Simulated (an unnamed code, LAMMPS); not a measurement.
## Liquid (Na,Li,Rb)(Br,I) at 900 K (66 atoms): a reference run and its variants

Density of this cell: 2.81 g/cm³. The cell holds 66 atoms: 7 Na, 11 Li, 15 Rb, 22 Br and 11 I. Cell: a = 14.025 Å, b = 14.025 Å, c = 14.025 Å, α = 90.0°, β = 90.0°, γ = 90.0°. 66 atoms (7 Na, 11 Li, 15 Rb, 22 Br, 11 I) placed at random at 2.81 g/cm³, melted at 1800 K for 10 ps at fixed volume with the Lennard-Jones and Coulomb ion parameters for SPC/E (Joung and Cheatham, J. Phys. Chem. B 112, 9020 (2008)), full charges. Snapshot at the end of a hold of 20 ps at 900 K and fixed volume.

Geometry: as built.

Reference run: Kohn-Sham DFT, PBE, PAW (set soft_2, large core), plane waves (unnamed code), cutoff 420 eV, Γ point, fixed occupations.

```
r.m.s. force component                           : 0.2896 eV/Å
pressure                                         : 0.228 GPa
gap (highest filled to lowest empty level) : 3.056 eV
SCF cycles                                       : 10
time                                             : 21 s on 8 threads of Intel Xeon Platinum 8175M at 2.50GHz (Skylake/Cascade Lake), shared host
```

**Question.** The same geometry is run again with each of these changes. How far do the results move, and how long does each run take?
- spin polarised
- r2SCAN+rVV10 (small core, 500 eV)
- support functions medium
- norm-conserving potentials (1197 eV)

Each row is set against the plane-wave reference (Kohn-Sham DFT, PBE, PAW (set soft_2, large core), plane waves; r.m.s. force component 0.290 eV/Å). Energies are set beside the reference only for runs with its functional, potentials and electron count. Times are for 8 threads of Intel Xeon Platinum 8175M at 2.50GHz (Skylake/Cascade Lake), shared host. The reference's time includes ELF and grids, which some other runs skip.

| run | Δ force, r.m.s. (meV/Å) | share of r.m.s. force (%) | Δ energy (meV/atom) | Δ pressure (GPa) | Δ gap (eV) | cycles | time | host memory (GiB) |
| --- | --- | --- | --- | --- | --- | --- | --- | --- |
| reference | - | - | - | - | - | 10 | 21 s | 2.9 |
| spin polarised § | 0.005 | 0.0019 | 0 | 0 | 0 | 11 | 16 s | 3.4 |
| r2SCAN+rVV10 (small core, 500 eV) | 21.9 | 7.55 | - | -0.680 | 0.467 | 8 | 3.1 min | 9.5 |
| support functions medium | 0.114 | 0.0395 | -0.524 | 6.0e-4 | -3.0e-4 | 17 | 1.9 min | 4.3 |
| norm-conserving potentials (1197 eV) | 0.882 | 0.304 | - | 4.0e-4 | -0.0019 | 10 | 58 s | 10 |

§ No starting moments were typed, so this run doesn't test for magnetism.

The change to norm-conserving potentials (1197 eV) moves the forces by 0.88 meV/Å r.m.s. (0.30 %). Left aside, for changing more than the model or being in doubt: spin polarised (0.005 meV/Å) and r2SCAN+rVV10 (small core, 500 eV) (22 meV/Å). The setting support functions medium changes forces by 0.11 meV/Å r.m.s. At 66 atoms the run with support functions medium takes roughly 5.7 times the time of plane waves (whose run also made extra analyses, so the like-for-like ratio is larger), in 17 SCF cycles against 10. Differences between support functions and plane waves include what basis error the plane-wave run still has. 

[Logs are printed without paths, hosts, clocks, repeated set-up lines and the standing remarks that a program may print on its own settings, such as how far it seeks lower states.]

[Hosts, paths, dates, database ids (printed as entryN), source tags and the programs' standing remarks are cut or masked in the printed files.]
